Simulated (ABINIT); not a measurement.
# A GW chain in ABINIT: Selenium (P3_121, 3 atoms a cell)

How does a plane-wave GW calculation on Selenium (P3_121, 3 atoms a cell) run from the first input to the gap?

Calculated with ABINIT 10.8.3; PBE and many-body steps on it, plane waves.

**Experimental background.**

- Gap 1.68 eV: quasiparticle gap from dI/dV; STS; 78 K; film (ultrathin trigonal Se film on Te film) (“Selenium / Tellurium Two-Dimensional Structures: from Isovalent Se Dopants in Te to Atomically Thin Se Films”, 2023, arxiv:2307.02723).

- Gap 1.95 ± 0.04 eV: optical gap from Tauc plot, consistent with EQE derivative; UV-vis absorption; film (evaporated film annealed at 200 C for 2 min) (“Ultrathin high band gap solar cells with improved efficiencies from the world’s oldest photovoltaic material”, 2017, pmc:5613033).

**1. Set-up**

Symmetry: P3_121, No. 152, trigonal system. The conventional cell has a = 4.366 Å, b = 4.366 Å, c = 4.954 Å, α = 90.00°, β = 90.00°, γ = 120.00°. Nearest to Se lie 2 Se at 2.37 Å.

The cell and positions come from the Crystallography Open Database and are kept as given unless a step says otherwise.

**2. Ground state**

This step: ABINIT 10.8.3; DFT, PBE, plane waves, norm-conserving pseudopotentials.

The ground-state density comes first.

File run.abi:

```
acell 3*1.0 Angstrom
rprim 
  4.366199999998 0.000000000000 0.000000000000
  -2.183099999999 3.781240118002 0.000000000000
  0.000000000000 0.000000000000 4.953600000000
ntypat 1
znucl 34
natom 3
typat 1 1 1
xred 
  0.225400000000 -0.000000000000 0.333333333333
  -0.000000000000 0.225400000000 0.666666666667
  0.774600000000 0.774600000000 0.000000000000
pp_dirpath "pseudos"
pseudos "Se.upf"
ecut 48
ngkpt 6 6 4
nshiftk 1
shiftk 0 0 0
kptopt 1
chksymbreak 0
nband 41
occopt 1
tolvrs 1e-10
nstep 60
prtwf 0
optforces 0
optstress 0
indata_prefix "in"
outdata_prefix "out"
tmpdata_prefix "tmp"
```

Run with:

```console
$ OMP_NUM_THREADS=1 mpirun -n 4 abinit run.abi > log
```

Numbers of over 12 decimals in the logs are rounded to 6 here.

Log:

```text
.Version 10.8.3 of ABINIT. v10.8.2 released Aug 2026.

 Symmetries : space group P3_1 2 1 (#152); Bravais hP (primitive hexag.)
================================================================================
 Values of the parameters that define the memory need of the present run
     intxc =       0    ionmov =       0      iscf =       7    lmnmax =       6
     lnmax =       6     mgfft =      60  mpssoang =       3    mqgrid =    3001
     natom =       3  nloc_mem =       1    nspden =       1   nspinor =       1
    nsppol =       1      nsym =       6    n1xccc =    2501    ntypat =       1
    occopt =       1   xclevel =       2
-    mband =          41        mffmem =           1         mkmem =           6
       mpw =        8799          nfft =      174960          nkpt =          24
================================================================================
  Rough estimation (10% accuracy) of disk space for files :
================================================================================

--------------------------------------------------------------------------------
------------- Echo of variables that govern the present computation ------------
--------------------------------------------------------------------------------
 -outvars: echo values of preprocessed input variables --------
            acell      1.8897261259E+00  1.8897261259E+00  1.8897261259E+00 Bohr

      chksymbreak           0
             ecut      4.80000000E+01 Hartree
-          fftalg         312

              ixc     -101130
              kpt      0.00000000E+00  0.00000000E+00  0.00000000E+00
                       1.66666667E-01  0.00000000E+00  0.00000000E+00
                       3.33333333E-01  0.00000000E+00  0.00000000E+00
                       5.00000000E-01  0.00000000E+00  0.00000000E+00
                       1.66666667E-01  1.66666667E-01  0.00000000E+00
                       3.33333333E-01  1.66666667E-01  0.00000000E+00
                       3.33333333E-01  3.33333333E-01  0.00000000E+00
                       0.00000000E+00  0.00000000E+00  2.50000000E-01
                       1.66666667E-01  0.00000000E+00  2.50000000E-01
   [... 13 further rows ...]
                       3.33333333E-01  1.66666667E-01  5.00000000E-01
                       3.33333333E-01  3.33333333E-01  5.00000000E-01
         kptrlatt        6    0    0      0    6    0      0    0    4
          kptrlen      3.74437893E+01
P           mkmem           6
            natom           3
            nband          41
            ngfft          54      54      60
             nkpt          24
            nstep          60
             nsym           6
           ntypat           1
              occ      2.000000  2.000000  2.000000  2.000000  2.000000  2.000000
                       2.000000  2.000000  2.000000  2.000000  2.000000  2.000000
                       2.000000  2.000000  2.000000  2.000000  2.000000  2.000000
                       2.000000  2.000000  2.000000  2.000000  2.000000  2.000000
                       2.000000  2.000000  2.000000  2.000000  2.000000  2.000000
                       2.000000  2.000000  2.000000  2.000000  2.000000  2.000000
                       0.000000  0.000000  0.000000  0.000000  0.000000
        optforces           0
        optstress           0
            prtwf           0
            rprim      4.3662000000E+00  0.0000000000E+00  0.0000000000E+00
[...]
spgroup         152

           tolvrs      1.00000000E-10

             xred      2.2540000000E-01  9.2518585385E-18  3.3333333333E-01
[...]
znucl       34.00000

================================================================================

 chkinp: Checking input parameters for consistency.

================================================================================
== DATASET  1 ==================================================================
-   mpi_nproc: 4, omp_nthreads: 1 (-1 if OMP is not activated)

--- !DatasetInfo
iteration_state: {dtset: 1, }
dimensions: {natom: 3, nkpt: 24, mband: 41, nsppol: 1, nspinor: 1, nspden: 1, mpw: 8799, }
cutoff_energies: {ecut:  48.0, pawecutdg:  -1.0, }
electrons: {nelect:   7.20000000E+01, charge:   0.00000000E+00, occopt:   1.00000000E+00, tsmear:   1.00000000E-02, }

 Real(R)+Recip(G) space primitive vectors, cartesian coordinates (Bohr,Bohr^-1):
 R(1)=  8.2509222  0.0000000  0.0000000  G(1)=  0.1211986  0.0699740  0.0000000
 R(2)= -4.1254611  7.1455082  0.0000000  G(2)=  0.0000000  0.1399481  0.0000000
 R(3)=  0.0000000  0.0000000  9.3609473  G(3)=  0.0000000  0.0000000  0.1068268
 Unit cell volume ucvol=  5.5189368E+02 bohr^3
 Angles (23,13,12)=  9.00000000E+01  9.00000000E+01  1.20000000E+02 degrees

 getcut: wavevector=  0.0000  0.0000  0.0000  ngfft=  54  54  60
         ecut(hartree)=     48.000   => boxcut(ratio)=   2.05516

--- Pseudopotential description ------------------------------------------------
- Se Generated using ONCVPSP code by D. R. Hamann
- 34.00000  24.00000  171031                  znucl, zion, pspdat
12 -101130 2 -1 1214                          pspcod,pspxc,lmax,lloc,mmax
     nproj     2     2     2
  pspatm : epsatm=   25.39064422
         --- l  ekb(1:nproj) -->
[...]
pspatm: atomic psp has been read  and splines computed

   5.48437915E+03                                ecore*ucvol(ha*bohr**3)
--------------------------------------------------------------------------------

_setup2: Arith. and geom. avg. npw (full set) are    8766.896    8766.887

================================================================================

--- !BeginCycle
iteration_state: {dtset: 1, }
solver: {iscf: 7, nstep: 60, nline: 4, wfoptalg: 0, }
tolerances: {tolvrs: 1.00E-10, }

     iter   Etot(hartree)      deltaE(h)  residm     vres2
 ETOT  1  -1008.8481109110    -1.009E+03 2.056E+00 6.341E+02
 ETOT  2  -1014.6751280540    -5.827E+00 5.091E-02 8.153E+02
 ETOT  3  -1014.7663694866    -9.124E-02 1.219E-02 1.652E+02
 ETOT  4  -1014.7773288445    -1.096E-02 8.130E-04 6.395E+01
 ETOT  5  -1014.7846204032    -7.292E-03 1.160E-03 9.150E-01
 ETOT  6  -1014.7847141518    -9.375E-05 1.490E-04 3.955E-03
 ETOT  7  -1014.7847142666    -1.148E-07 5.542E-04 2.702E-03
 ETOT  8  -1014.7847145740    -3.074E-07 1.159E-04 2.754E-05
 ETOT  9  -1014.7847145770    -3.018E-09 3.513E-04 1.468E-06
 ETOT 10  -1014.7847145772    -1.268E-10 6.516E-05 2.572E-09
 ETOT 11  -1014.7847145772    -4.923E-11 1.796E-04 1.584E-11

 At SCF step   11       vres2   =  1.58E-11 < tolvrs=  1.00E-10 =>converged.

--- !ResultsGS
iteration_state: {dtset: 1, }
comment   : Summary of ground state results
lattice_vectors:
- [  8.2509222,   0.0000000,   0.0000000, ]
- [ -4.1254611,   7.1455082,   0.0000000, ]
- [  0.0000000,   0.0000000,   9.3609473, ]
lattice_lengths: [   8.25092,    8.25092,    9.36095, ]
lattice_angles: [ 90.000,  90.000, 120.000, ] # degrees, (23, 13, 12)
lattice_volume:   5.5189368E+02
convergence: {deltae: -4.923E-11, res2:  1.584E-11, residm:  1.796E-04, diffor:  0.000E+00, }
etotal    :  -1.01478471E+03
entropy   :   0.00000000E+00
fermie    :   1.57728916E-01
cartesian_stress_tensor: null
pressure_GPa: null
xred      :
- [  2.2540E-01,   9.2519E-18,   3.3333E-01, Se]
- [  5.0184E-18,   2.2540E-01,   6.6667E-01, Se]
- [  7.7460E-01,   7.7460E-01,  -9.2519E-18, Se]
cartesian_forces: null
force_length_stats: {min: null, max: null, mean: null, }

 Integrated electronic density in atomic spheres:
 ------------------------------------------------
 Atom  Sphere_radius  Integrated_density
[...]
2        2.00000         21.16684370
    3        2.00000         21.16684370
================================================================================

 ----iterations are completed or convergence reached----

 Mean square residual over all n,k,spin=   19.086E-08; max=  17.963E-05
 reduced coordinates (array xred) for    3 atoms
       0.225400000000      0.000000000000      0.333333333333
       0.000000000000      0.225400000000      0.666666666667
       0.774600000000      0.774600000000     -0.000000000000
 rms dE/dt=  0.0000E+00; max dE/dt=  0.0000E+00; dE/dt below (all hartree)
    1       0.000000000000      0.000000000000      0.000000000000
    2       0.000000000000      0.000000000000      0.000000000000
    3       0.000000000000      0.000000000000      0.000000000000

 cartesian coordinates (angstrom) at end:
    1      0.984141     0.000000     1.651200
    2     -0.492071     0.852292     3.302400
    3      1.691029     2.928949    -0.000000
 length scales=  1.889726125908  1.889726125908  1.889726125908 bohr
              =  1.000000000000  1.000000000000  1.000000000000 angstroms
 prteigrs : about to open file out_EIG
 Fermi (or HOMO) energy (hartree) =   0.15773   Average Vxc (hartree)=  -0.34778
 Eigenvalues (hartree) for nkpt=  24  k points:
 kpt#   1, nband= 41, wtk=  0.00694, kpt=  0.0000  0.0000  0.0000 (reduced coord)
  -7.50466   -7.50465   -7.50465   -5.28447   -5.28447   -5.28437   -5.28225   -5.28218
  -5.28218   -5.27395   -5.27395   -5.27395   -1.61834   -1.61834   -1.61704   -1.61681
  -1.61681   -1.61499   -1.60937   -1.60918   -1.60918   -1.60721   -1.60721   -1.60709
  -1.60586   -1.60489   -1.60489   -0.42472   -0.27359   -0.27359    0.01638    0.01638
   0.01934    0.08225    0.08225    0.14224    0.22700    0.22700    0.23700    0.38424
   0.39673
 prteigrs : prtvol=0 or 1, do not print more k-points.

--- !EnergyTerms
iteration_state     : {dtset: 1, }
comment             : Components of total free energy in Hartree
kinetic             :  4.38413601455793E+02
hartree             :  4.37698086157314E+02
xc                  : -8.64680363343585E+01
Ewald energy        : -4.11906356507489E+02
psp_core            :  9.93738354682983E+00
local_psp           : -1.14284602175724E+03
non_local_psp       : -2.59613371138053E+02
total_energy        : -1.01478471457720E+03
total_energy_eV     : -2.76136988248778E+04
band_energy         : -1.89766137599876E+02

== END DATASET(S) ==============================================================
================================================================================

 -outvars: echo values of variables after computation  --------
           etotal     -1.0147847146E+03
            nband          41
             nkpt          24
          spgroup         152
 [... the other variables as echoed above ...]

 Calculation completed.
```

Elapsed: 74 s, on 4 MPI ranks of Intel Xeon 6975P-C (Granite Rapids), shared host; peak memory 0.56 GiB.

This step gave:

```
total energy               : -27613.6988 eV
gap                        : 1.036 eV
k of the valence top       : 0.5, 0, 0.5
k of the conduction bottom : 0.3333, 0.3333, 0.5
least direct gap           : 1.265 eV
```

The gap is indirect, with the least direct gap 0.23 eV higher.

(Continued in part 2 of 3.)

[Paths, hosts, dates, memory and timing lines, banners, echoed tables and standing remarks are left out of the program output.]

[Logs are printed without paths, hosts, clocks, repeated set-up lines and the standing remarks that a program may print on its own settings, such as how far it seeks lower states.]

[Runs of the session that timed out or met a known fault of the program may be left out.]

[Hosts, paths, dates, database ids (printed as entryN), source tags and the programs' standing remarks are cut or masked in the printed files.]

[G0W0 gaps are taken among the corrected bands and points alone; a level outside them can change the order at an edge.]

[Where the unnamed code stands beside ABINIT at settings called matched, ABINIT's density can come from a denser mesh and the files from another edition; pairs whose starting gaps differed by over 0.03 eV were left out, so agreement reads better than it is.]
